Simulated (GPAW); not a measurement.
**CaP2Pd2 (I4/mmm): the P K absorption edge**

Aim: the near-edge shape at the P K edge of CaP2Pd2 (I4/mmm), and what the core hole does to it.

Main program and level: GPAW 26.7.0; X-ray absorption from dipole matrix elements to empty bands, plane-wave PAW LDA.

Report form: the programs' logs are mostly left out.

**1. The structure**

The structure is tetragonal, space group I4/mmm (No. 139). The conventional cell has a = 4.155 Å, b = 4.155 Å, c = 9.671 Å, α = 90.00°, β = 90.00°, γ = 90.00°. Nearest to Pd lie 4 P at 2.47 Å and 4 Pd at 2.94 Å and 4 Ca at 3.19 Å. Nearest to Ca lie 8 P at 3.13 Å and 8 Pd at 3.19 Å. Nearest to P lie 1 P at 2.16 Å and 4 Pd at 2.47 Å and 4 Ca at 3.13 Å. Farther neighbours are not listed.

**2. Ground state of the crystal**

The ground state comes first: it tells whether the system has a gap, which decides how the excited electron is treated.

File scf.py:

```python
import numpy as np
from ase import Atoms
from ase.parallel import parprint, paropen
from gpaw import GPAW, PW, FermiDirac, Mixer, MixerDif, setup_paths
from gpaw.test import gen
setup_paths.insert(0, '.')
gen('P', name='nch1s', xcname='LDA', corehole=(1, 0, 0), write_xml=True)
from gpaw.mpi import world
world.barrier()

atoms = Atoms('Pd2CaP2',
    cell=[[-2.07772567, 2.07772567, 4.83534148],
     [2.07772567, -2.07772567, 4.83534148],
     [2.07772567, 2.07772567, -4.83534148]],
    scaled_positions=[[0.25, 0.75, 0.5],
     [0.75, 0.25, 0.5],
     [0, 0, 0],
     [0.38810132, 0.38810132, 0],
     [0.61189868, 0.61189868, 0]],
    pbc=True)
atoms.calc = calc = GPAW(legacy_gpaw=True, mode=PW(430), xc='LDA', setups={3: 'nch1s'},
    kpts={'size': (8, 8, 8), 'gamma': True}, occupations=FermiDirac(0.05),
    charge=0, mixer=Mixer(0.1, 5, 50), maxiter=150,
    convergence={'density': 0.0001}, txt='scf.txt')
energy = atoms.get_potential_energy() + calc.get_reference_energy()
ef = calc.get_fermi_level()
out = dict(energy=energy, fermi=ef, forces=atoms.get_forces().tolist())
parprint(f'all-electron energy {energy:.4f} eV, Fermi level {ef:.4f} eV')
ev = np.array([[calc.get_eigenvalues(k, s) for k in range(len(calc.get_ibz_k_points()))] for s in range(calc.get_number_of_spins())])
out['homo'], out['lumo'], out['counts'] = ev[ev < ef].max(), ev[ev > ef].min(), sorted(set((ev < ef).sum((0, 2)).tolist()))
out['filled'] = (ev[:, 0] < ef).sum(1).tolist()
import json
with paropen('out.json', 'w') as f:
    json.dump(out, f)
```

The run is started by

```sh
$ OMP_NUM_THREADS=1 mpirun -n 4 gpaw python scf.py
```

Run time: 28 s. Hardware: 4 MPI ranks of Arm Neoverse V2, shared host; peak memory 0.22 GiB.

The mesh shows no gap, so the system is treated as a metal and the core electron is put at the Fermi level (neutral cell).

**3. Spectrum without a core hole, P atom 4**

Without a hole the spectrum is the empty density of states of the right symmetry on the absorber, weighted by matrix elements. It needs only the small cell and serves as the baseline. The data set with a hole of occupation 0 only carries the core orbital.

The absorber has 1 P at 2.16 Å and 4 Pd at 2.47 Å (5-fold, site symmetry 4mm).

File xas.py:

```python
import numpy as np
from ase import Atoms
from ase.parallel import parprint, paropen
from gpaw import GPAW, PW, FermiDirac, Mixer, MixerDif, setup_paths
from gpaw.test import gen
setup_paths.insert(0, '.')
gen('P', name='nch1s', xcname='LDA', corehole=(1, 0, 0), write_xml=True)
from gpaw.mpi import world
world.barrier()

atoms = Atoms('Pd2CaP2',
    cell=[[-2.07772567, 2.07772567, 4.83534148],
     [2.07772567, -2.07772567, 4.83534148],
     [2.07772567, 2.07772567, -4.83534148]],
    scaled_positions=[[0.25, 0.75, 0.5],
     [0.75, 0.25, 0.5],
     [0, 0, 0],
     [0.38810132, 0.38810132, 0],
     [0.61189868, 0.61189868, 0]],
    pbc=True)
atoms.calc = calc = GPAW(legacy_gpaw=True, mode=PW(430), xc='LDA', setups={3: 'nch1s'},
    kpts={'size': (11, 11, 11), 'gamma': True}, occupations=FermiDirac(0.1),
    charge=0, mixer=Mixer(0.1, 5, 50), maxiter=150,
    convergence={'density': 0.0001}, txt='scf.txt')
energy = atoms.get_potential_energy() + calc.get_reference_energy()
ef = calc.get_fermi_level()
out = dict(energy=energy, fermi=ef, forces=atoms.get_forces().tolist())
parprint(f'all-electron energy {energy:.4f} eV, Fermi level {ef:.4f} eV')
ev = np.array([[calc.get_eigenvalues(k, s) for k in range(len(calc.get_ibz_k_points()))] for s in range(calc.get_number_of_spins())])
out['homo'], out['lumo'], out['counts'] = ev[ev < ef].max(), ev[ev > ef].min(), sorted(set((ev < ef).sum((0, 2)).tolist()))
out['filled'] = (ev[:, 0] < ef).sum(1).tolist()

from ase.units import Ha
from gpaw.xas import dipole_matrix_elements
nb = int(calc.get_number_of_electrons() / 2) + 63
top, nb = nb, nb + 8 + nb // 12
nscf = calc.fixed_density(kpts={'size': (10, 10, 10), 'gamma': True}, nbands=nb,
    convergence={'bands': top, 'eigenstates': 1e-5}, maxiter=60, txt='nscf.txt')
cell = atoms.cell.array
ops = [cell.T @ U.T @ np.linalg.inv(cell.T) for U in nscf.wfs.kd.symmetry.op_scc]
E = np.arange(-25, 34, 0.1)
fwhm = np.interp(E, [4, 25], [0.9, 3.5])
Y, X, zero, highest = 0, 0, 1e9, 1e9
for spin in range(nscf.get_number_of_spins()):
    wfs = nscf.wfs
    A = dipole_matrix_elements(wfs.setups[3])
    eps = np.zeros((wfs.kd.nibzkpts, nb))
    d = np.zeros((3, A.shape[1], wfs.kd.nibzkpts, nb), complex)
    for kpt in wfs.kpt_u:
        if kpt.s == spin and 3 in kpt.P_ani:
            eps[kpt.k] = kpt.eps_n * Ha
            d[:, :, kpt.k] = (kpt.weight * wfs.nspins / 2) ** 0.5 * np.inner(A, kpt.P_ani[3])
    world.sum(eps)
    world.sum(d)
    T = np.einsum('amkn,bmkn->abkn', d, d.conj()).real
    T = sum(np.einsum('ai,ijkn,bj->abkn', R, T, R) for R in ops) / len(ops)
    empty = eps > ef
    zero, highest = min(zero, eps[empty].min()), min(highest, eps[:, top - 1].min())
    lines = [(eps, T, empty)] if spin == 0 else lines + [(eps, T, empty)]
for eps, T, empty in lines:
    f = np.einsum('aakn->akn', T).reshape(3, -1)
    x = eps.ravel() - zero
    w = np.interp(x, E, fwhm) / 2.35482
    g = np.exp(-0.5 * ((E[:, None] - x) / w) ** 2) / (w * (2 * np.pi) ** 0.5)
    Y = Y + (f * empty.ravel()) @ g.T
    X = X + (f * ~empty.ravel()) @ g.T
out.update(E=E.round(2).tolist(), xas=Y.tolist(), xes=X.tolist(), zero=zero, valid=highest - zero, nk=len(eps), nb=nb)
for i in range(0, len(E), 10):
    parprint(f'{E[i]:7.2f}', *(f'{v:10.3e}' for v in Y[:, i]))
import json
with paropen('out.json', 'w') as f:
    json.dump(out, f)
```

The run is started by

```sh
$ OMP_NUM_THREADS=1 mpirun -n 4 gpaw python xas.py
```

It took 2.2 min on 4 MPI ranks; peak memory 0.45 GiB; 8.8 min of CPU time.

The P K spectrum, P atom 4, no core hole (energy from the lowest empty level; intensity scaled to a mean of 1 over the first 20 eV; polarised curves are means over the symmetry-equivalent atoms):

| E (eV) | isotropic | ε ⊥ c | ε ∥ c |
| --- | --- | --- | --- |
| -2.0 | 0.00 | 0.00 | 0.00 |
| -1.5 | 0.00 | 0.00 | 0.00 |
| -1.0 | 0.00 | 0.01 | 0.00 |
| -0.5 | 0.10 | 0.13 | 0.05 |
| 0.0 | 0.52 | 0.66 | 0.23 |
| 0.5 | 0.80 | 1.07 | 0.27 |
| 1.0 | 0.77 | 1.03 | 0.26 |
| 1.5 | 0.85 | 0.88 | 0.80 |
| 2.0 | 0.92 | 0.72 | 1.32 |
| 2.5 | 0.79 | 0.56 | 1.24 |
| 3.0 | 0.71 | 0.50 | 1.13 |
| 3.5 | 1.03 | 0.79 | 1.52 |
| 4.0 | 1.56 | 1.34 | 2.00 |
| 4.5 | 1.84 | 1.61 | 2.28 |
| 5.0 | 1.80 | 1.58 | 2.23 |
| 5.5 | 1.54 | 1.44 | 1.76 |
| 6.0 | 1.35 | 1.30 | 1.46 |
| 6.5 | 1.46 | 1.41 | 1.56 |
| 7.0 | 1.63 | 1.62 | 1.65 |
| 7.5 | 1.64 | 1.69 | 1.52 |
| 8.0 | 1.51 | 1.63 | 1.27 |
| 8.5 | 1.28 | 1.45 | 0.95 |
| 9.0 | 0.98 | 1.15 | 0.65 |
| 9.5 | 0.74 | 0.88 | 0.46 |
| 10.0 | 0.65 | 0.77 | 0.41 |
| 10.5 | 0.67 | 0.79 | 0.43 |
| 11.0 | 0.71 | 0.83 | 0.48 |
| 11.5 | 0.73 | 0.81 | 0.56 |
| 12.0 | 0.73 | 0.76 | 0.68 |
| 12.5 | 0.73 | 0.70 | 0.81 |
| 13.0 | 0.74 | 0.66 | 0.89 |
| 13.5 | 0.74 | 0.65 | 0.91 |
| 14.0 | 0.74 | 0.66 | 0.92 |
| 14.5 | 0.76 | 0.67 | 0.94 |
| 15.0 | 0.80 | 0.70 | 0.98 |
| 15.5 | 0.85 | 0.75 | 1.04 |
| 16.0 | 0.89 | 0.80 | 1.08 |
| 16.5 | 0.93 | 0.85 | 1.09 |
| 17.0 | 0.95 | 0.88 | 1.09 |
| 17.5 | 0.94 | 0.87 | 1.08 |
| 18.0 | 0.91 | 0.84 | 1.06 |
| 18.5 | 0.88 | 0.79 | 1.05 |
| 19.0 | 0.84 | 0.75 | 1.03 |
| 19.5 | 0.81 | 0.72 | 1.01 |
| 20.0 | 0.79 | 0.69 | 0.99 |
| 20.5 | 0.78 | 0.68 | 0.98 |
| 21.0 | 0.77 | 0.67 | 0.96 |
| 21.5 | 0.77 | 0.68 | 0.95 |
| 22.0 | 0.77 | 0.70 | 0.91 |
| 22.5 | 0.77 | 0.73 | 0.86 |
| 23.0 | 0.77 | 0.77 | 0.78 |
| 23.5 | 0.76 | 0.79 | 0.70 |
| 24.0 | 0.75 | 0.81 | 0.63 |
| 24.5 | 0.74 | 0.82 | 0.57 |
| 25.0 | 0.72 | 0.82 | 0.53 |
| 25.5 | 0.70 | 0.80 | 0.51 |
| 26.0 | 0.69 | 0.79 | 0.50 |
| 26.5 | 0.69 | 0.77 | 0.52 |
| 27.0 | 0.69 | 0.76 | 0.55 |
| 27.5 | 0.71 | 0.76 | 0.61 |
| 28.0 | 0.74 | 0.77 | 0.69 |
| 28.5 | 0.78 | 0.78 | 0.77 |
| 29.0 | 0.82 | 0.80 | 0.86 |
| 29.5 | 0.86 | 0.81 | 0.94 |
| 30.0 | 0.88 | 0.82 | 1.00 |
| 30.5 | 0.89 | 0.83 | 1.02 |
| 31.0 | 0.89 | 0.83 | 1.02 |
| 31.5 | 0.89 | 0.84 | 0.99 |
| 32.0 | 0.88 | 0.84 | 0.96 |

Main maxima below 24 eV (height): 1.9 eV (0.93), 4.7 eV (1.85), 7.3 eV (1.65) and 17.1 eV (0.95). A K edge sees empty p states on the absorber.

The same matrix elements for filled bands give the P K emission of P atom 4 (ground-state approximation; energy from the lowest empty level, largest value 1):

| E (eV) | emission |
| --- | --- |
| -24.00 | 0.00 |
| -23.25 | 0.00 |
| -22.50 | 0.00 |
| -21.75 | 0.00 |
| -21.00 | 0.00 |
| -20.25 | 0.00 |
| -19.50 | 0.00 |
| -18.75 | 0.00 |
| -18.00 | 0.00 |
| -17.25 | 0.00 |
| -16.50 | 0.00 |
| -15.75 | 0.00 |
| -15.00 | 0.00 |
| -14.25 | 0.00 |
| -13.50 | 0.01 |
| -12.75 | 0.04 |
| -12.00 | 0.01 |
| -11.25 | 0.01 |
| -10.50 | 0.05 |
| -9.75 | 0.05 |
| -9.00 | 0.00 |
| -8.25 | 0.00 |
| -7.50 | 0.05 |
| -6.75 | 0.43 |
| -6.00 | 0.94 |
| -5.25 | 0.88 |
| -4.50 | 0.68 |
| -3.75 | 0.37 |
| -3.00 | 0.23 |
| -2.25 | 0.19 |
| -1.50 | 0.33 |
| -0.75 | 0.45 |
| 0.00 | 0.21 |
| 0.75 | 0.01 |
| 1.50 | 0.00 |
| 2.25 | 0.00 |
| 3.00 | 0.00 |

Emission maxima: -10.2 eV (0.07), -5.8 eV (1.00) and -0.8 eV (0.45).

**4. Supercell without a hole, the energy reference**

The photon energy needs a difference of total energies, so the cell and mesh of the coming hole run are first run without a hole.

Changes to scf.py since step 2:

```diff
@@ -10,14 +10,34 @@
 
-atoms = Atoms('Pd2CaP2',
-    cell=[[-2.07772567, 2.07772567, 4.83534148],
-     [2.07772567, -2.07772567, 4.83534148],
-     [2.07772567, 2.07772567, -4.83534148]],
-    scaled_positions=[[0.25, 0.75, 0.5],
-     [0.75, 0.25, 0.5],
+atoms = Atoms('Pd10Ca5P10',
+    cell=[[2.07772567, 6.23317701, -4.83534148],
+     [6.23317701, -2.07772567, -4.83534148],
+     [-2.07772567, -6.23317701, -4.83534148]],
+    scaled_positions=[[0.65, 0.3, 0.55],
+     [0.85, 0.7, 0.95],
+     [0.25, 0.5, 0.75],
+     [0.05, 0.1, 0.35],
+     [0.45, 0.9, 0.15],
+     [0.95, 0.9, 0.65],
+     [0.15, 0.3, 0.05],
+     [0.55, 0.1, 0.85],
+     [0.35, 0.7, 0.45],
+     [0.75, 0.5, 0.25],
      [0, 0, 0],
-     [0.38810132, 0.38810132, 0],
-     [0.61189868, 0.61189868, 0]],
+     [0.2, 0.4, 0.4],
+     [0.6, 0.2, 0.2],
+     [0.4, 0.8, 0.8],
+     [0.8, 0.6, 0.6],
+     [0.61189868, 0, 0.61189868],
+     [0.81189868, 0.4, 0.01189868],
+     [0.21189868, 0.2, 0.81189868],
+     [0.01189868, 0.8, 0.41189868],
+     [0.41189868, 0.6, 0.21189868],
+     [0.38810132, 0, 0.38810132],
+     [0.58810132, 0.4, 0.78810132],
+     [0.98810132, 0.2, 0.58810132],
+     [0.78810132, 0.8, 0.18810132],
+     [0.18810132, 0.6, 0.98810132]],
     pbc=True)
-atoms.calc = calc = GPAW(legacy_gpaw=True, mode=PW(430), xc='LDA', setups={3: 'nch1s'},
-    kpts={'size': (8, 8, 8), 'gamma': True}, occupations=FermiDirac(0.05),
+atoms.calc = calc = GPAW(legacy_gpaw=True, mode=PW(430), xc='LDA', setups={15: 'nch1s'},
+    kpts={'size': (4, 4, 4), 'gamma': True}, occupations=FermiDirac(0.1),
     charge=0, mixer=Mixer(0.1, 5, 50), maxiter=150,
```

The run is started by

```sh
$ OMP_NUM_THREADS=1 mpirun -n 4 gpaw python scf.py
```

Run time: 3.7 min. Hardware: 4 MPI ranks; peak memory 0.54 GiB.

Reference energy: -1556185.663 eV with the cores included.

**5. Spectrum with XCH, P atom 4**

The holes are 8.2 Å apart. In GPAW the data set carries the hole's charge, so charge=0 means a charged cell and charge=-1 a neutral one. The excited electron is kept in the cell, where it fills the lowest empty states and screens the hole. After the field has converged, empty bands are computed with the density fixed and the dipole matrix elements are summed.

File xas.py:

```python
import numpy as np
from ase import Atoms
from ase.parallel import parprint, paropen
from gpaw import GPAW, PW, FermiDirac, Mixer, MixerDif, setup_paths
from gpaw.test import gen
setup_paths.insert(0, '.')
gen('P', name='fch1s', xcname='LDA', corehole=(1, 0, 1), write_xml=True)
from gpaw.mpi import world
world.barrier()

atoms = Atoms('Pd10Ca5P10',
    cell=[[2.07772567, 6.23317701, -4.83534148],
     [6.23317701, -2.07772567, -4.83534148],
     [-2.07772567, -6.23317701, -4.83534148]],
    scaled_positions=[[0.65, 0.3, 0.55],
     [0.85, 0.7, 0.95],
     [0.25, 0.5, 0.75],
     [0.05, 0.1, 0.35],
     [0.45, 0.9, 0.15],
     [0.95, 0.9, 0.65],
     [0.15, 0.3, 0.05],
     [0.55, 0.1, 0.85],
     [0.35, 0.7, 0.45],
     [0.75, 0.5, 0.25],
     [0, 0, 0],
     [0.2, 0.4, 0.4],
     [0.6, 0.2, 0.2],
     [0.4, 0.8, 0.8],
     [0.8, 0.6, 0.6],
     [0.61189868, 0, 0.61189868],
     [0.81189868, 0.4, 0.01189868],
     [0.21189868, 0.2, 0.81189868],
     [0.01189868, 0.8, 0.41189868],
     [0.41189868, 0.6, 0.21189868],
     [0.38810132, 0, 0.38810132],
     [0.58810132, 0.4, 0.78810132],
     [0.98810132, 0.2, 0.58810132],
     [0.78810132, 0.8, 0.18810132],
     [0.18810132, 0.6, 0.98810132]],
    pbc=True)
atoms.calc = calc = GPAW(legacy_gpaw=True, mode=PW(430), xc='LDA', setups={15: 'fch1s'},
    kpts={'size': (4, 4, 4), 'gamma': True}, occupations=FermiDirac(0.1),
    charge=-1, mixer=Mixer(0.1, 5, 50), maxiter=150,
    convergence={'density': 0.0001}, txt='scf.txt')
energy = atoms.get_potential_energy() + calc.get_reference_energy()
ef = calc.get_fermi_level()
out = dict(energy=energy, fermi=ef, forces=atoms.get_forces().tolist())
parprint(f'all-electron energy {energy:.4f} eV, Fermi level {ef:.4f} eV')
ev = np.array([[calc.get_eigenvalues(k, s) for k in range(len(calc.get_ibz_k_points()))] for s in range(calc.get_number_of_spins())])
out['homo'], out['lumo'], out['counts'] = ev[ev < ef].max(), ev[ev > ef].min(), sorted(set((ev < ef).sum((0, 2)).tolist()))
out['filled'] = (ev[:, 0] < ef).sum(1).tolist()

from ase.units import Ha
from gpaw.xas import dipole_matrix_elements
nb = int(calc.get_number_of_electrons() / 2) + 300
top, nb = nb, nb + 8 + nb // 12
nscf = calc.fixed_density(kpts={'size': (5, 5, 5), 'gamma': True}, nbands=nb,
    convergence={'bands': top, 'eigenstates': 1e-5}, maxiter=60, txt='nscf.txt')
cell = atoms.cell.array
ops = [cell.T @ U.T @ np.linalg.inv(cell.T) for U in nscf.wfs.kd.symmetry.op_scc]
E = np.arange(-6, 34, 0.1)
fwhm = np.interp(E, [4, 25], [0.9, 3.5])
Y, X, zero, highest = 0, 0, 1e9, 1e9
for spin in range(nscf.get_number_of_spins()):
    wfs = nscf.wfs
    A = dipole_matrix_elements(wfs.setups[15])
    eps = np.zeros((wfs.kd.nibzkpts, nb))
    d = np.zeros((3, A.shape[1], wfs.kd.nibzkpts, nb), complex)
    for kpt in wfs.kpt_u:
        if kpt.s == spin and 15 in kpt.P_ani:
            eps[kpt.k] = kpt.eps_n * Ha
            d[:, :, kpt.k] = (kpt.weight * wfs.nspins / 2) ** 0.5 * np.inner(A, kpt.P_ani[15])
    world.sum(eps)
    world.sum(d)
    T = np.einsum('amkn,bmkn->abkn', d, d.conj()).real
    T = sum(np.einsum('ai,ijkn,bj->abkn', R, T, R) for R in ops) / len(ops)
    empty = eps > ef
    zero, highest = min(zero, eps[empty].min()), min(highest, eps[:, top - 1].min())
    lines = [(eps, T, empty)] if spin == 0 else lines + [(eps, T, empty)]
for eps, T, empty in lines:
    f = np.einsum('aakn->akn', T).reshape(3, -1)
    x = eps.ravel() - zero
    w = np.interp(x, E, fwhm) / 2.35482
    g = np.exp(-0.5 * ((E[:, None] - x) / w) ** 2) / (w * (2 * np.pi) ** 0.5)
    Y = Y + (f * empty.ravel()) @ g.T
    X = X + (f * ~empty.ravel()) @ g.T
out.update(E=E.round(2).tolist(), xas=Y.tolist(), xes=X.tolist(), zero=zero, valid=highest - zero, nk=len(eps), nb=nb)
for i in range(0, len(E), 10):
    parprint(f'{E[i]:7.2f}', *(f'{v:10.3e}' for v in Y[:, i]))
import json
with paropen('out.json', 'w') as f:
    json.dump(out, f)
```

The run is started by

```sh
$ OMP_NUM_THREADS=1 mpirun -n 4 gpaw python xas.py
```

The job ended after 21 min (4 MPI ranks; peak memory 1.3 GiB).

The P K spectrum, P atom 4, excited-electron core hole (neutral cell) (energy from the lowest empty level; intensity scaled to a mean of 1 over the first 20 eV; polarised curves are means over the symmetry-equivalent atoms):

| E (eV) | isotropic | ε ⊥ c | ε ∥ c |
| --- | --- | --- | --- |
| -2.0 | 0.00 | 0.00 | 0.00 |
| -1.5 | 0.00 | 0.00 | 0.00 |
| -1.0 | 0.00 | 0.00 | 0.00 |
| -0.5 | 0.09 | 0.10 | 0.06 |
| 0.0 | 0.45 | 0.54 | 0.28 |
| 0.5 | 0.80 | 0.95 | 0.49 |
| 1.0 | 1.07 | 0.99 | 1.23 |
| 1.5 | 1.36 | 0.88 | 2.31 |
| 2.0 | 1.37 | 0.76 | 2.58 |
| 2.5 | 1.13 | 0.68 | 2.05 |
| 3.0 | 1.31 | 0.91 | 2.11 |
| 3.5 | 1.99 | 1.69 | 2.59 |
| 4.0 | 2.29 | 2.17 | 2.54 |
| 4.5 | 1.88 | 1.84 | 1.94 |
| 5.0 | 1.43 | 1.54 | 1.21 |
| 5.5 | 1.20 | 1.29 | 1.02 |
| 6.0 | 1.25 | 1.27 | 1.19 |
| 6.5 | 1.39 | 1.43 | 1.30 |
| 7.0 | 1.35 | 1.46 | 1.12 |
| 7.5 | 1.17 | 1.31 | 0.90 |
| 8.0 | 0.98 | 1.11 | 0.72 |
| 8.5 | 0.78 | 0.91 | 0.53 |
| 9.0 | 0.59 | 0.69 | 0.38 |
| 9.5 | 0.50 | 0.58 | 0.34 |
| 10.0 | 0.53 | 0.60 | 0.39 |
| 10.5 | 0.60 | 0.67 | 0.46 |
| 11.0 | 0.65 | 0.71 | 0.55 |
| 11.5 | 0.68 | 0.68 | 0.67 |
| 12.0 | 0.70 | 0.64 | 0.82 |
| 12.5 | 0.72 | 0.60 | 0.94 |
| 13.0 | 0.73 | 0.60 | 1.00 |
| 13.5 | 0.75 | 0.61 | 1.01 |
| 14.0 | 0.77 | 0.64 | 1.02 |
| 14.5 | 0.81 | 0.68 | 1.06 |
| 15.0 | 0.86 | 0.74 | 1.10 |
| 15.5 | 0.90 | 0.80 | 1.12 |
| 16.0 | 0.93 | 0.85 | 1.11 |
| 16.5 | 0.94 | 0.87 | 1.07 |
| 17.0 | 0.91 | 0.86 | 1.03 |
| 17.5 | 0.87 | 0.81 | 0.99 |
| 18.0 | 0.83 | 0.76 | 0.96 |
| 18.5 | 0.79 | 0.72 | 0.93 |
| 19.0 | 0.76 | 0.69 | 0.89 |
| 19.5 | 0.74 | 0.67 | 0.87 |
| 20.0 | 0.73 | 0.67 | 0.84 |
| 20.5 | 0.72 | 0.67 | 0.82 |
| 21.0 | 0.73 | 0.69 | 0.80 |
| 21.5 | 0.74 | 0.72 | 0.76 |
| 22.0 | 0.75 | 0.76 | 0.71 |
| 22.5 | 0.75 | 0.80 | 0.66 |
| 23.0 | 0.75 | 0.82 | 0.59 |
| 23.5 | 0.74 | 0.84 | 0.54 |
| 24.0 | 0.73 | 0.84 | 0.50 |
| 24.5 | 0.71 | 0.82 | 0.48 |
| 25.0 | 0.70 | 0.80 | 0.49 |
| 25.5 | 0.69 | 0.77 | 0.51 |
| 26.0 | 0.68 | 0.75 | 0.55 |
| 26.5 | 0.70 | 0.74 | 0.61 |
| 27.0 | 0.72 | 0.74 | 0.68 |
| 27.5 | 0.76 | 0.76 | 0.77 |
| 28.0 | 0.81 | 0.78 | 0.86 |
| 28.5 | 0.85 | 0.81 | 0.94 |
| 29.0 | 0.89 | 0.83 | 0.99 |
| 29.5 | 0.90 | 0.85 | 1.02 |
| 30.0 | 0.90 | 0.85 | 1.01 |
| 30.5 | 0.89 | 0.85 | 0.97 |
| 31.0 | 0.87 | 0.85 | 0.92 |
| 31.5 | 0.85 | 0.85 | 0.87 |
| 32.0 | 0.84 | 0.84 | 0.82 |

Main maxima below 24 eV (height): 1.8 eV (1.41), 3.9 eV (2.30), 6.7 eV (1.39) and 16.3 eV (0.94). 

The total-energy difference is 2147.42 eV. One term is added: -15.84 eV, since the hole is spin-paired here and a spin-polarised one costs that much less in the free atom (computed apart). The photon energy is then 2131.58 eV. The functional leaves an error in such absolute values: in the free atom LDA prices this hole 8.5 eV below PBE (computed apart), and PBE is itself good to a few eV.

**6. Supercell without a hole, the energy reference**

The cutoff changes for the next run, so it gets a reference energy of its own.

Changes to scf.py since step 4:

```diff
@@ -40,3 +40,3 @@
     pbc=True)
-atoms.calc = calc = GPAW(legacy_gpaw=True, mode=PW(430), xc='LDA', setups={15: 'nch1s'},
+atoms.calc = calc = GPAW(legacy_gpaw=True, mode=PW(300), xc='LDA', setups={15: 'nch1s'},
     kpts={'size': (4, 4, 4), 'gamma': True}, occupations=FermiDirac(0.1),
```

The run is started by

```sh
$ OMP_NUM_THREADS=1 mpirun -n 4 gpaw python scf.py
```

The job ended after 2.4 min (4 MPI ranks; peak memory 0.43 GiB; 9.7 min of CPU time).

Reference energy: -1556181.954 eV with the cores included.

[end of part 1 of 2]

[Logs are printed without paths, hosts, clocks, repeated set-up lines and the standing remarks that a program may print on its own settings, such as how far it seeks lower states.]

[Hosts, paths, dates, database ids (printed as entryN), source tags and the programs' standing remarks are cut or masked in the printed files.]

[Lists of maxima count a maximum above −3 eV only where it reaches 4 % of the highest in the window and stands out from its surroundings by 2 % of it (1.5 % where it reaches 55 %); shoulders and weaker maxima are passed over, and of the rest the first, up to two pre-edge ones and the few strongest are named.]
